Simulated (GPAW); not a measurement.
**CsBr (Pm-3m): G0W0 on several meshes in GPAW**

Wanted: mesh dependence and cost of G0W0 for CsBr (Pm-3m).

Method: LDA and many-body steps on it, plane waves, in GPAW 26.7.0.

The database entry behind the starting cell differs from later determinations by our own check (0.1 to 0.3 % short, probably kX units), so it need not match the best structure at ambient conditions.

## Step 1: Set-up

Symmetry: Pm-3m, No. 221, cubic system. The conventional cell has a = 4.286 Å, b = 4.286 Å, c = 4.286 Å, α = 90.00°, β = 90.00°, γ = 90.00°. Cs has 8 Br at 3.71 Å nearest. Br has 8 Cs at 3.71 Å nearest. Farther neighbours and most contacts between anions are not listed.

Structure file:

```cif
data_structure
_symmetry_space_group_name_H-M 'Pm-3m'
_symmetry_Int_Tables_number 221
_cell_length_a 4.2860
_cell_length_b 4.2860
_cell_length_c 4.2860
_cell_angle_alpha 90.000
_cell_angle_beta 90.000
_cell_angle_gamma 90.000
_cell_volume 78.73
loop_
_atom_site_label
_atom_site_type_symbol
_atom_site_symmetry_multiplicity
_atom_site_Wyckoff_symbol
_atom_site_fract_x
_atom_site_fract_y
_atom_site_fract_z
_atom_site_occupancy
Cs1 Cs 1 a 0.00000 0.00000 0.00000 1
Br1 Br 1 b 0.50000 0.50000 0.50000 1
```

The cell and positions come from the Crystallography Open Database and are kept as given unless a step says otherwise. Spin-orbit coupling is left out unless a step names it.

## Step 2: Empty states on the mesh, 4×4×4 mesh, 371 bands

This step: GPAW 26.7.0; DFT, LDA, plane waves, PAW.

The sums over transitions need many empty states on a uniform mesh; this step solves for them.

run.py

```python
import json
import numpy as np
from gpaw.mpi import world
from gpaw import GPAW

calc = GPAW('gs.gpw').fixed_density(kpts={'size': (4, 4, 4), 'gamma': True},
    parallel={'domain': 1, 'band': 1},
    txt='nscf.txt')
calc.diagonalize_full_hamiltonian(nbands=371)
calc.write('full.gpw', mode='all')
res = {}
kpts = calc.get_ibz_k_points()
res['kpts'] = kpts
res['eigenvalues'] = [calc.get_eigenvalues(kpt=k) for k in range(len(kpts))]
res['n_electrons'] = calc.get_number_of_electrons()

if world.rank == 0:
    with open('result.json', 'w') as f:
        json.dump(res, f, default=lambda x: x.tolist())
```

Launch:

```sh
> mpirun -n 4 gpaw python run.py
```

Numbers of over 12 decimals in the logs are rounded to 6 here.

What it wrote:

```text
Diagonalizing LCAO Hamiltonian
Converting LCAO to pw mode
convergence criteria:
- Maximum integral of absolute [eigenst]ate change: 4e-08 eV^2 / valence electron
maximum number of iterations: 100

SCF iterations
|iter     |     time |      energy | eigst |  dens |
|iter:   1|  |             | +1.39 |       |
|iter:   2|  |             | +0.09 |       |
|iter:   3|  |             | -0.38 |       |
[...]
|iter:   7|  |             | -5.18 |       |
|iter:   8|  |             | -6.45 |       |
|iter:   9|  |             | -7.48c|       |
SCF steps: 9
  __  _  _
 | _ |_)|_||  |
 |__||  | ||/\| - 26.7.0

Input parameters:
  mode=PW(ecut=450.000000),
  convergence={'density': 1e-06, 'bands': -3},
  gpts=array([21, 21, 21]),
  kpts=MonkhorstPack(size=(4, 4, 4), gamma=True),
  maxiter=100,
  nbands=15,
  occupations=Occupations(name='fermi-dirac', width=0.001, fixmagmom=False),
  parallel={'domain': 1, 'band': 1},
  xc=XC(name='LDA')
Matrix size: 1743x1743
# Writing to full.gpw (mode='all')
  [... matrices ...]

timing:  # [seconds]
  Total: 7.214  # ━━━━━━━━━━━━━━━━━━━━━━━━━━━━━━━━━━━━━━━━━━━━━━━━━━━━━━━━━━━
```

The job ended after 10 s (4 MPI ranks of Intel Xeon 6975P-C (Granite Rapids), shared host; peak memory 1.6 GiB).

Numbers from this step:

```yaml
gap: 4.136 eV
k_of_the_valence_top: 0, 0, 0
k_of_the_conduction_bottom: 0, 0, 0
least_direct_gap: 4.136 eV
k_points_computed: 10
lowest_point_of_the_top_converged_band_above_the_valence_top: 153.0536 eV
```

On this mesh the gap is 4.136 eV.

## Step 3: 4×4×4

G0W0 replaces the xc potential by the self-energy, built once from these orbitals. Only a window of levels is corrected, while the sums run over the empty bands that the input names.

This step: G0W0 on LDA, plane waves, PAW.

run.py

```python
import json
import numpy as np
from gpaw.mpi import world
from gpaw.response.g0w0 import G0W0

gw = G0W0('full.gpw',
    filename='gw',
    kpts=[0],
    bands=(6, 10),
    ecut=96,
    nbands=168,
    integrate_gamma='WS',
    ppa=True)
gw.calculate()
res = {mode: {k: v for k, v in r.items() if k != 'sigma_eskwn'}
       for mode, r in gw.all_results.items()}

if world.rank == 0:
    with open('result.json', 'w') as f:
        json.dump(res, f, default=lambda x: x.tolist())
```

Launch:

```sh
> mpirun -n 4 gpaw python run.py
```

What it wrote:

```text
Using integrator: PointIntegrator
FrequencyGridDescriptor(from 0.000+0.000j to 0.000+27.211j eV, 2 points)
Nonperiodic BCs:  [False False False]
Using integrator: PointIntegrator
FrequencyGridDescriptor(from 0.000+0.000j to 0.000+27.211j eV, 2 points)
Nonperiodic BCs:  [False False False]
  ___  _ _ _
 |   || | | |
 | | || | | |
 |__ ||_____|
 |___|

BZ k-points: Symmetries present (total): 48

  [... matrices ...]
64 k-points: 4 x 4 x 4 Monkhorst-Pack grid + [1/8,1/8,1/8]
10 k-points in the irreducible part of the Brillouin zone
       k-points in crystal coordinates                weights
   0:     0.00000000    0.00000000    0.00000000          1/64
   1:     0.25000000    0.00000000    0.00000000          6/64
   2:     0.25000000    0.25000000    0.00000000         12/64
   3:     0.25000000    0.25000000    0.25000000          8/64
   4:     0.50000000    0.00000000    0.00000000          3/64
   5:     0.50000000    0.25000000    0.00000000         12/64
   6:     0.50000000    0.25000000    0.25000000         12/64
   7:     0.50000000    0.50000000    0.00000000          3/64
   8:     0.50000000    0.50000000    0.25000000          6/64
   9:     0.50000000    0.50000000    0.50000000          1/64

Distributing spins, k-points and bands (1 x 1 x 4) over 4 processes
Number of blocks: 1

Quasi particle states:
k-points (IBZ indices): [0]
Band range: (6, 10)
  [... matrices ...]
Computational parameters:
Plane wave cut-off: 96 eV
Number of bands: 168
Coulomb cutoff: None
Broadening: 0.1 eV

fxc modes: GW
Kernel: RPA
Using Godby-Needs plasmon-pole approximation:
  Fitting energy: i*E0, E0 = 1.000 Hartree
Summing all q:

Calculating screened Coulomb potential
No Coulomb truncation
FrequencyGridDescriptor(from 0.000+0.000j to 0.000+27.211j eV, 2 points)
Removing empty qpoint cache files...

Calculating chi0 body with:
    Ground state adapter containing:
    Number of spins: 1
    Number of kpoints: 64
    Number of irreducible kpoints: 10
    Number of completely occupied states: 8
    Number of partially occupied states: 8
    Occupied states memory: 1.130493 M / cpu

    Linear response parametrization:
    q_c: [0.0, 0.0, 0.0]
    Number of frequency points: 2
    Planewave cutoff: 96.0
    Number of bands: 168
    Number of planewaves: 171
    Broadening (eta): 1e-06
    comm.size: 4
    kncomm.size: 4
    blockcomm.size: 1

    Memory estimate of potentially large arrays:
        chi0_wGG: 0.892365 M / cpu
Integrating chi0 body.

Symmetries of q_c:
    Direct symmetries (Uq -> q): 48
    Indirect symmetries (TUq -> q): 0
In total 48 allowed symmetries.

  [... matrices ...]
10 groups of equivalent kpoints. 84.375% reduction.

Integral kind: response function
Integrating chi0 head and wings.

Symmetries of q_c:
    Direct symmetries (Uq -> q): 48
    Indirect symmetries (TUq -> q): 0
In total 48 allowed symmetries.

  [... matrices ...]
10 groups of equivalent kpoints. 84.375% reduction.

Integral kind: response function wings

Calculating chi0 body with:
    Ground state adapter containing:
    Number of spins: 1
    Number of kpoints: 64
    Number of irreducible kpoints: 10
    Number of completely occupied states: 8
    Number of partially occupied states: 8
    Occupied states memory: 1.130493 M / cpu

[... the further q-points ...]

Results:
f:      Occupation numbers
eps:     KS-eigenvalues [eV]
vxc:     KS vxc [eV]
exx:     Exact exchange [eV]
sigma:   Self-energies [eV]
dsigma:  Self-energy derivatives
Z:       Renormalization factors
qp:      QP-energies [eV]

k-point 0 (0): (0.000, 0.000, 0.000)                GW
band       f     eps     vxc     exx   sigma  dsigma       Z      qp
                                                                   GW
   6   1.000   1.970 -15.954 -19.451   1.950  -0.239   0.807   0.721
   7   1.000   1.970 -15.954 -19.451   1.950  -0.239   0.807   0.721
   8   0.000   6.106  -9.861  -5.364  -3.200  -0.164   0.859   7.220
   9   0.000   6.659  -8.452  -4.042  -3.214  -0.166   0.857   7.685
```

Wall time 25 s (4 MPI ranks); peak memory 1.2 GiB.

Numbers from this step:

```
G0W0 gap on the points computed              : 6.500 eV
least direct G0W0 gap on the computed points : 6.500 eV
Z at the valence top                         : 0.8073
Z at the conduction bottom                   : 0.8588
starting gap on the mesh                     : 4.136 eV
k of the valence top                         : 0, 0, 0
k of the conduction bottom                   : 0, 0, 0
```

The gap on the mesh goes from 4.14 eV to 6.50 eV, a correction of +2.36 eV.

## Step 4: Empty states on the mesh, 2×2×2 mesh, 178 bands

This step: DFT, LDA, plane waves, PAW.

run.py

```python
import json
import numpy as np
from gpaw.mpi import world
from gpaw import GPAW

calc = GPAW('gs.gpw').fixed_density(kpts={'size': (2, 2, 2), 'gamma': True},
    parallel={'domain': 1, 'band': 1},
    txt='nscf.txt')
calc.diagonalize_full_hamiltonian(nbands=178)
calc.write('full.gpw', mode='all')
res = {}
kpts = calc.get_ibz_k_points()
res['kpts'] = kpts
res['eigenvalues'] = [calc.get_eigenvalues(kpt=k) for k in range(len(kpts))]
res['n_electrons'] = calc.get_number_of_electrons()

if world.rank == 0:
    with open('result.json', 'w') as f:
        json.dump(res, f, default=lambda x: x.tolist())
```

Launch:

```sh
> mpirun -n 4 gpaw python run.py
```

What it wrote:

```text
Diagonalizing LCAO Hamiltonian
Converting LCAO to pw mode
convergence criteria:
- Maximum integral of absolute [eigenst]ate change: 4e-08 eV^2 / valence electron
maximum number of iterations: 100

SCF iterations
|iter     |     time |      energy | eigst |  dens |
|iter:   1|  |             | +1.35 |       |
|iter:   2|  |             | +0.05 |       |
|iter:   3|  |             | -0.03 |       |
[...]
|iter:   7|  |             | -4.86 |       |
|iter:   8|  |             | -6.16 |       |
|iter:   9|  |             | -7.49c|       |
SCF steps: 9
  __  _  _
 | _ |_)|_||  |
 |__||  | ||/\| - 26.7.0

Input parameters:
  mode=PW(ecut=450.000000),
  convergence={'density': 1e-06, 'bands': -3},
  gpts=array([21, 21, 21]),
  kpts=MonkhorstPack(size=(2, 2, 2), gamma=True),
  maxiter=100,
  nbands=15,
  occupations=Occupations(name='fermi-dirac', width=0.001, fixmagmom=False),
  parallel={'domain': 1, 'band': 1},
  xc=XC(name='LDA')
Matrix size: 1743x1743
# Writing to full.gpw (mode='all')
  [... matrices ...]

timing:  # [seconds]
  Total: 2.295  # ━━━━━━━━━━━━━━━━━━━━━━━━━━━━━━━━━━━━━━━━━━━━━━━━━━━━━━━━━━━
```

Wall time 4.9 s (4 MPI ranks); peak memory 1.4 GiB.

This step gave:

```yaml
gap: 4.136 eV
k_of_the_valence_top: 0, 0, 0
k_of_the_conduction_bottom: 0, 0, 0
least_direct_gap: 4.136 eV
k_points_computed: 4
lowest_point_of_the_top_converged_band_above_the_valence_top: 90.2266 eV
```

On this mesh the gap is 4.136 eV.

## Step 5: 2×2×2

This step: G0W0 on LDA, plane waves, PAW.

run.py

```python
import json
import numpy as np
from gpaw.mpi import world
from gpaw.response.g0w0 import G0W0

gw = G0W0('full.gpw',
    filename='gw',
    kpts=[0],
    bands=(6, 10),
    ecut=96,
    nbands=168,
    integrate_gamma='WS',
    ppa=True)
gw.calculate()
res = {mode: {k: v for k, v in r.items() if k != 'sigma_eskwn'}
       for mode, r in gw.all_results.items()}

if world.rank == 0:
    with open('result.json', 'w') as f:
        json.dump(res, f, default=lambda x: x.tolist())
```

Launch:

```sh
> mpirun -n 4 gpaw python run.py
```

What it wrote:

```text
Using integrator: PointIntegrator
FrequencyGridDescriptor(from 0.000+0.000j to 0.000+27.211j eV, 2 points)
Nonperiodic BCs:  [False False False]
Using integrator: PointIntegrator
FrequencyGridDescriptor(from 0.000+0.000j to 0.000+27.211j eV, 2 points)
Nonperiodic BCs:  [False False False]
  ___  _ _ _
 |   || | | |
 | | || | | |
 |__ ||_____|
 |___|

BZ k-points: Symmetries present (total): 48

  [... matrices ...]
8 k-points: 2 x 2 x 2 Monkhorst-Pack grid + [1/4,1/4,1/4]
4 k-points in the irreducible part of the Brillouin zone
       k-points in crystal coordinates                weights
   0:     0.00000000    0.00000000    0.00000000          1/8
   1:     0.50000000    0.00000000    0.00000000          3/8
   2:     0.50000000    0.50000000    0.00000000          3/8
   3:     0.50000000    0.50000000    0.50000000          1/8

Distributing spins, k-points and bands (1 x 1 x 4) over 4 processes
Number of blocks: 1

Quasi particle states:
k-points (IBZ indices): [0]
Band range: (6, 10)
  [... matrices ...]
Computational parameters:
Plane wave cut-off: 96 eV
Number of bands: 168
Coulomb cutoff: None
Broadening: 0.1 eV

fxc modes: GW
Kernel: RPA
Using Godby-Needs plasmon-pole approximation:
  Fitting energy: i*E0, E0 = 1.000 Hartree
Summing all q:

Calculating screened Coulomb potential
No Coulomb truncation
FrequencyGridDescriptor(from 0.000+0.000j to 0.000+27.211j eV, 2 points)
Removing empty qpoint cache files...

Calculating chi0 body with:
    Ground state adapter containing:
    Number of spins: 1
    Number of kpoints: 8
    Number of irreducible kpoints: 4
    Number of completely occupied states: 8
    Number of partially occupied states: 8
    Occupied states memory: 1.130493 M / cpu

    Linear response parametrization:
    q_c: [0.0, 0.0, 0.0]
    Number of frequency points: 2
    Planewave cutoff: 96.0
    Number of bands: 168
    Number of planewaves: 171
    Broadening (eta): 1e-06
    comm.size: 4
    kncomm.size: 4
    blockcomm.size: 1

    Memory estimate of potentially large arrays:
        chi0_wGG: 0.892365 M / cpu
Integrating chi0 body.

Symmetries of q_c:
    Direct symmetries (Uq -> q): 48
    Indirect symmetries (TUq -> q): 0
In total 48 allowed symmetries.

  [... matrices ...]
4 groups of equivalent kpoints. 50.0% reduction.

Integral kind: response function
Integrating chi0 head and wings.

Symmetries of q_c:
    Direct symmetries (Uq -> q): 48
    Indirect symmetries (TUq -> q): 0
In total 48 allowed symmetries.

  [... matrices ...]
4 groups of equivalent kpoints. 50.0% reduction.

Integral kind: response function wings

Calculating chi0 body with:
    Ground state adapter containing:
    Number of spins: 1
    Number of kpoints: 8
    Number of irreducible kpoints: 4
    Number of completely occupied states: 8
    Number of partially occupied states: 8
    Occupied states memory: 1.130493 M / cpu

    Linear response parametrization:
[... the further q-points ...]

Results:
f:      Occupation numbers
eps:     KS-eigenvalues [eV]
vxc:     KS vxc [eV]
exx:     Exact exchange [eV]
sigma:   Self-energies [eV]
dsigma:  Self-energy derivatives
Z:       Renormalization factors
qp:      QP-energies [eV]

k-point 0 (0): (0.000, 0.000, 0.000)                GW
band       f     eps     vxc     exx   sigma  dsigma       Z      qp
                                                                   GW
   6   1.000   1.970 -15.954 -19.643   2.119  -0.240   0.807   0.704
   7   1.000   1.970 -15.954 -19.643   2.119  -0.240   0.807   0.704
   8   0.000   6.106  -9.861  -5.168  -3.424  -0.175   0.851   7.188
   9   0.000   6.659  -8.452  -3.935  -3.393  -0.177   0.850   7.614
```

Wall time 5.8 s (4 MPI ranks); peak memory 1 GiB; 22 s of CPU time.

This step gave:

```yaml
g0w0_gap_on_the_points_computed: 6.484 eV
least_direct_g0w0_gap_on_the_computed_points: 6.484 eV
z_at_the_valence_top: 0.8068
z_at_the_conduction_bottom: 0.8514
starting_gap_on_the_mesh: 4.136 eV
k_of_the_valence_top: 0, 0, 0
k_of_the_conduction_bottom: 0, 0, 0
```

Against G0W0 in GPAW (4×4×4 mesh, 168 bands, screening to 96 eV, Godby-Needs plasmon pole), the gap moves by −0.016 eV.

## Step 6: The runs together

Times are wall times on 4 MPI ranks of Intel Xeon 6975P-C (Granite Rapids), shared host, good to a factor of about two.

```
  run   mesh  bands  screening cutoff (eV)  DFT gap (eV)  gap on the mesh (eV)  direct (eV)   time
4×4×4  4×4×4    168                     96         4.136                 6.500        6.500   25 s
2×2×2  2×2×2    168                     96         4.136                 6.484        6.484  5.8 s
```

## Step 7: Outcome

```json
{"4×4×4": "6.500 eV", "2×2×2": "6.484 eV", "known limits": "not at the basis limit; no spin-orbit coupling; coarse k mesh"}
```

What this shows: 2×2×2: −0.016 eV against 4×4×4. Bands and cutoff are finite, so the gap is not at the basis limit. The miss can reach some tenths of an eV and take either sign; the mesh is an error of its own. These stock PAW sets were not made for GW; the filled d or f shell of Br lies in the frozen core, which bears on start and correction. In the G0W0 runs levels were corrected at 1 k point alone, so a gap called «on the mesh» is the least over those, and an edge elsewhere would be missed. Mesh or cutoff lie under what a gap needs, so these runs test behaviour and cost; their gaps are not to be quoted. The many-body steps are scalar-relativistic: spin-orbit coupling is not in them.

[Paths, hosts, dates, memory and timing lines, banners, echoed tables and standing remarks are left out of the program output.]

[Logs are printed without paths, hosts, clocks, repeated set-up lines and the standing remarks that a program may print on its own settings, such as how far it seeks lower states.]

[Runs of the session that timed out or met a known fault of the program may be left out.]

[Hosts, paths, dates, database ids (printed as entryN), source tags and the programs' standing remarks are cut or masked in the printed files.]
